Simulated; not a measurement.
# Band gap of KF (Carobbiite) from density functionals to GW, part 2 of 2

Aim: the gap of KF (Carobbiite) at several levels of theory on one structure, with the time that each takes.

Density functionals, hybrids and G0W0, plane waves, PAW. Known limits of the many-body steps: finite bands, screening cutoff and k mesh; no spin-orbit coupling in G0W0.

So far. Step 6 (DDH-PBE0 on the 6×6×6 mesh): Over mesh and listed points the gap is 11.868 eV, direct, at k = Γ. DDH-PBE0 against PBE0: 11.868 − 8.957 = +2.911 eV, with the same mesh, files and cutoff, and both edges at the same k points. Step 7 (G0W0@PBE, 6×6×6 mesh, 245 empty bands, screening to 200 …): Over all 16 irreducible mesh points the G0W0 gap is 9.690 eV, direct, at k = Γ. The PBE gap of this run on the mesh is 6.182 eV.

In doubt: masses and optical values from hybrid runs of this build are listed as unsure (step 8), which bears on the screening that GW takes from such a start.

## (8) G0W0@HSE06, 6×6×6 mesh, 113 empty bands, screening to 120 eV, PAW set soft_1 files

This step: G0W0 on HSE06, plane waves, PAW; PAW set soft_1.

Input file input.yaml:

```yaml
crystal:
  lattice:
    - [0.0, 2.67185, 2.67185]
    - [2.67185, 0.0, 2.67185]
    - [2.67185, 2.67185, 0.0]
  atoms:
    - { symbol: K, position: [0.0, 0.0, 0.0] }
    - { symbol: F, position: [0.5, 0.5, 0.5] }
kpoints:
  mp_grid: { grid: [6, 6, 6] }
hamiltonian:
  xc: hse06
  pseudopotentials: { kind: paw, paw: { folder: soft_1 } }
scf:
  occupations: { method: fixed }
gw:
  n_empty_bands: 113
  ecut_chi: 120
  qp_bands: [v2, c2]
  qp_kpoints: band_edges
  screening: { model: contour_deformation }
```

The run is started by

```sh
> dft run input.yaml --threads 24 --pin off --max-ram 82944MiB --backend cuda --events-out ev --progress --plain --runs-dir out --devices 1 --max-vram 78GiB
```

Numbers of over 12 decimals in the logs are rounded to 6 here.

The log of the run:

```text
GPUs: using 1 of 1 available (devices: 1).
[...]
Crystal: 2 atoms, lattice volume = 38.148 Å³
Basis set: ecut = 420 eV, 725 PW (Γ)
Bands: 12, of which v1, the nominal top of the filled ones, is band 8 counted from 1 (7 counted from 0)
Symmetry: 48 space group operations
[...]
k-points: 16 of 216
[...]
3     7     -0.4914   -30.0643     4.6124   -24.0403  0.8237    -1.9192    -1.9030  root
     3     8     -0.4914   -30.0643     4.6124   -24.0403  0.8237    -1.9192    -1.9030  root
     3     9     11.0800    -6.6057    -2.6099   -10.7361  0.8986    12.6096    12.6005  root
[...]
15     7     -0.3161   -30.3135     4.5006   -24.4043  0.8271    -1.7402    -1.7248  root
    15     8     -0.2476   -30.5086     4.5556   -24.5661  0.8261    -1.6495    -1.6345  root
    15     9     10.9562    -4.2958    -2.7885    -8.5040  0.9084    12.3835    12.3759  root
    15    10     12.6657    -5.4781    -2.8416    -9.7690  0.8988    14.1245    14.1150  root
```

Wall time 7.9 s (1 × NVIDIA GB200 (shared by 2 runs) with 24 threads of Arm Neoverse V2, shared host); peak memory 1.2 GiB.

This step gave:

```yaml
bands_summed: 121
rpa_eps_infinity_on_this_mesh_eigenvalues: 1.735, 1.735, 1.735
plane_waves_in_the_screening_matrix: 113
g0w0_gap_over_the_corrected_points: 10.45 eV
k_of_the_valence_top: 0, 0, 0
k_of_the_conduction_bottom: 0, 0, 0
starting_gap_on_the_mesh: 8.182 eV
z_at_the_valence_top: 0.8244
z_at_the_conduction_bottom: 0.9132
least_direct_g0w0_gap_over_the_corrected_points: 10.45 eV
```

Over all 16 irreducible mesh points the G0W0 gap is 10.453 eV, direct, at k = Γ. The HSE06 gap of this run on the mesh is 8.182 eV. The two states that bound the G0W0 gap lie that far apart at the start, so the correction of the gap is 10.453 − 8.182 = +2.271 eV. G0W0@HSE06 against G0W0@PBE with 121 bands (a further run, in the table below): 10.453 − 9.556 = +0.897 eV, with the same mesh, files and cutoffs, and both edges at the same k points.

## (9) G0W0@LDA, 6×6×6 mesh, 113 empty bands, screening to 120 eV, PAW set soft_1 files

This step: G0W0 on LDA, plane waves, PAW; PAW set soft_1.

input.yaml: that of step 8 with these lines changed.

```diff
@@ -11,4 +11,4 @@
 hamiltonian:
-  xc: hse06
-  pseudopotentials: { kind: paw, paw: { folder: soft_1 } }
+  xc: lda
+  pseudopotentials: { kind: paw, paw: { folder: soft_1 }, xc_functional: pbe }
 scf:
```

The log of the run:

```text
GPUs: using 1 of 1 available (devices: 1).
[...]
Crystal: 2 atoms, lattice volume = 38.148 Å³
Basis set: ecut = 420 eV, 725 PW (Γ)
Bands: 12, of which v1, the nominal top of the filled ones, is band 8 counted from 1 (7 counted from 0)
Symmetry: 48 space group operations
[...]
k-points: 16 of 216
[...]
3     8      0.6357   -29.7565     5.4365   -22.1681  0.7795    -1.5829    -1.5162  root
     3     9      9.7934    -7.4289    -3.0224   -12.6848  0.8666    12.0637    12.0268  root
[...]
15     7      0.8046   -30.0121     5.2902   -22.5613  0.7843    -1.4197    -1.3561  root
    15     8      0.8797   -30.2571     5.3619   -22.7513  0.7830    -1.3266    -1.2641  root
    15     9      9.6728    -4.6336    -3.2710   -10.1082  0.8810    11.9105    11.8764  root
    15    10     11.3156    -5.9954    -3.3750   -11.5979  0.8664    13.5886    13.5430  root
[key lines of the parts left out:]
SCF converged after 9 iterations
Free energy (F): -2292.736647 eV
```

Wall time 4.9 s (1 × NVIDIA GB200 (shared by 2 runs) with 24 threads); peak memory 1.1 GiB; 11 s of CPU time.

Numbers from this step:

* bands summed: 121
* RPA ε∞ on this mesh (eigenvalues): 1.960, 1.960, 1.960
* plane waves in the screening matrix: 113
* G0W0 gap over the corrected points: 9.556 eV
* k of the valence top: 0, 0, 0
* k of the conduction bottom: 0, 0, 0
* starting gap on the mesh: 5.806 eV
* Z at the valence top: 0.7808
* Z at the conduction bottom: 0.8888
* least direct G0W0 gap over the corrected points: 9.556 eV

Over all 16 irreducible mesh points the G0W0 gap is 9.556 eV, direct, at k = Γ. The LDA gap of this run on the mesh is 5.806 eV. The two states that bound the G0W0 gap lie that far apart at the start, so the correction of the gap is 9.556 − 5.806 = +3.750 eV. G0W0@LDA against G0W0@HSE06 with 121 bands: 9.556 − 10.453 = −0.897 eV, with the same mesh, files and cutoffs, and both edges at the same k points.

## (10) All levels together

Each gap is the least one over the points named; times are wall times on shared hosts, not benchmarks. A G0W0 time includes the run's own self-consistent start. Runs with listed points see these and the mesh alone, so an edge that moves elsewhere is missed. Rows marked * are further runs, not shown as steps, whose inputs differ from the G0W0 step on the same start in the columns given; solver thresholds can differ too.

```
     level   mesh       files, cutoff  bands summed, screening                          points  gap (eV)  valence top  conduction bottom  least direct gap (eV)   time
       LDA  8×8×8  soft_1 PAW, 420 eV                        -          mesh and listed points     5.806            Γ                  Γ                  5.806  1.2 s
       PBE  8×8×8  soft_1 PAW, 420 eV                        -                   mesh and path     6.182            Γ                  Γ                  6.182  2.1 s
     HSE06  6×6×6  soft_1 PAW, 420 eV                        -          mesh and listed points     8.182            Γ                  Γ                  8.182  3.4 s
      PBE0  6×6×6  soft_1 PAW, 420 eV                        -          mesh and listed points     8.957            Γ                  Γ                  8.957  3.6 s
  DDH-PBE0  6×6×6  soft_1 PAW, 420 eV                        -          mesh and listed points    11.868            Γ                  Γ                 11.868  4.9 s
 G0W0@PBE*  6×6×6  soft_1 PAW, 420 eV                48, 60 eV  all 16 irreducible mesh points     9.631            Γ                  Γ                  9.631  3.9 s
 G0W0@PBE*  6×6×6  soft_1 PAW, 420 eV              121, 120 eV  all 16 irreducible mesh points     9.556            Γ                  Γ                  9.556  4.2 s
  G0W0@PBE  6×6×6  soft_1 PAW, 420 eV              253, 200 eV  all 16 irreducible mesh points     9.690            Γ                  Γ                  9.690  5.9 s
 G0W0@PBE*  4×4×4  soft_1 PAW, 420 eV              121, 120 eV   all 8 irreducible mesh points     9.567            Γ                  Γ                  9.567  2.7 s
G0W0@HSE06  6×6×6  soft_1 PAW, 420 eV              121, 120 eV  all 16 irreducible mesh points    10.453            Γ                  Γ                 10.453  7.9 s
  G0W0@LDA  6×6×6  soft_1 PAW, 420 eV              121, 120 eV  all 16 irreducible mesh points     9.556            Γ                  Γ                  9.556  4.9 s
```

## (11) Outcome

```json
{
  "LDA, over mesh and listed points": "5.806 eV",
  "PBE, over mesh and path": "6.182 eV",
  "HSE06, over mesh and listed points": "8.182 eV",
  "PBE0, over mesh and listed points": "8.957 eV",
  "DDH-PBE0, over mesh and listed points": "11.868 eV",
  "G0W0@PBE (253 bands, 6×6×6), over all 16 irreducible mesh points": "9.690 eV",
  "G0W0@HSE06, over all 16 irreducible mesh points": "10.453 eV",
  "G0W0@LDA, over all 16 irreducible mesh points": "9.556 eV",
  "known limits": "finite bands, screening cutoff and k mesh; no spin-orbit coupling in G0W0"
}
```

**Reading.** The rows run from 5.806 eV (LDA) to 11.868 eV (DDH-PBE0). They differ in mesh, bands and screening cutoff of G0W0 and the points over which the gap was sought as well as in level, so only pairs that share these are like for like. PBE against LDA: 6.182 − 5.806 = +0.376 eV, with the same mesh, files and cutoff, and both edges at the same k points. PBE0 against HSE06: 8.957 − 8.182 = +0.775 eV, with the same mesh, files and cutoff, and both edges at the same k points. DDH-PBE0 against PBE0: 11.868 − 8.957 = +2.911 eV, with the same mesh, files and cutoff, and both edges at the same k points. G0W0@HSE06 against G0W0@PBE with 121 bands: 10.453 − 9.556 = +0.897 eV, with the same mesh, files and cutoffs, and both edges at the same k points. G0W0@LDA against G0W0@HSE06 with 121 bands: 9.556 − 10.453 = −0.897 eV, with the same mesh, files and cutoffs, and both edges at the same k points. The dielectric-dependent hybrid took 0.504 of exact exchange, against 0.25 in PBE0. G0W0@PBE (253 bands, 6×6×6) moves the gap of its own start on the mesh by 9.690 − 6.182 = +3.508 eV, between the same two levels. Both edges that PBE shows over mesh and path lie at k points where levels were corrected. Levels at other points were not corrected, so a lower G0W0 gap elsewhere in the zone is not ruled out. G0W0@HSE06 moves the gap of its own start on the mesh by 10.453 − 8.182 = +2.271 eV, between the same two levels. Both edges that HSE06 shows over mesh and listed points lie at k points where levels were corrected. Levels at other points were not corrected, so a lower G0W0 gap elsewhere in the zone is not ruled out. G0W0@LDA moves the gap of its own start on the mesh by 9.556 − 5.806 = +3.750 eV, between the same two levels. Both edges that LDA shows over mesh and listed points lie at k points where levels were corrected. Levels at other points were not corrected, so a lower G0W0 gap elsewhere in the zone is not ruled out. For G0W0@PBE: from 48 bands and 60 eV to 253 bands and 200 eV the gap moves by 9.690 − 9.631 = +0.059 eV (rung by rung 9.631, 9.556, 9.690 eV); bands and screening cutoff rise together, so their parts are not told apart. The gap turns back along the series (9.631, 9.556, 9.690 eV), so no line is drawn and the limit is not known. The other G0W0 rows are shown at one basis each (121 bands), so their distance from the limit is not known here. With the 4×4×4 mesh in place of the 6×6×6 mesh and all else as in the G0W0@PBE row with 121 bands, the gap differs by 9.567 − 9.556 = +0.011 eV, and that of the start by 6.182 − 6.182 = +0.000 eV. The G0W0 runs are scalar-relativistic. G0W0@PBE runs of this series with other atomic data on the same mesh, not shown as steps, give 9.558 eV (hard PAW, 1050 eV, 121 bands, screening to 120 eV; the table's row with the same empty bands and screening cutoff has 9.556 eV); where bands and cutoffs differ too, the part of the files is not isolated.

[Paths, hosts, dates, memory and timing lines, banners, echoed tables and standing remarks are left out of the program output.]

[Logs are printed without paths, hosts, clocks, repeated set-up lines and the standing remarks that a program may print on its own settings, such as how far it seeks lower states.]

[Runs of the session that timed out or met a known fault of the program may be left out.]

[Cells called generated may have been cut or substituted from an entry of the Crystallography Open Database or the Materials Project.]

[Hosts, paths, dates, database ids (printed as entryN), source tags and the programs' standing remarks are cut or masked in the printed files.]

[Where an RPA ε∞ is given, it is that of the G0W0 mesh and is not shown converged in it. Names of k-points follow the symmetry that the program found, which can be lower than the space group named. Band edges on a path are those of the sampled points; other points can move an edge, and change direct to indirect where valleys lie close.]

[Hybrid gaps are those of their k-mesh and are not shown converged in it.]
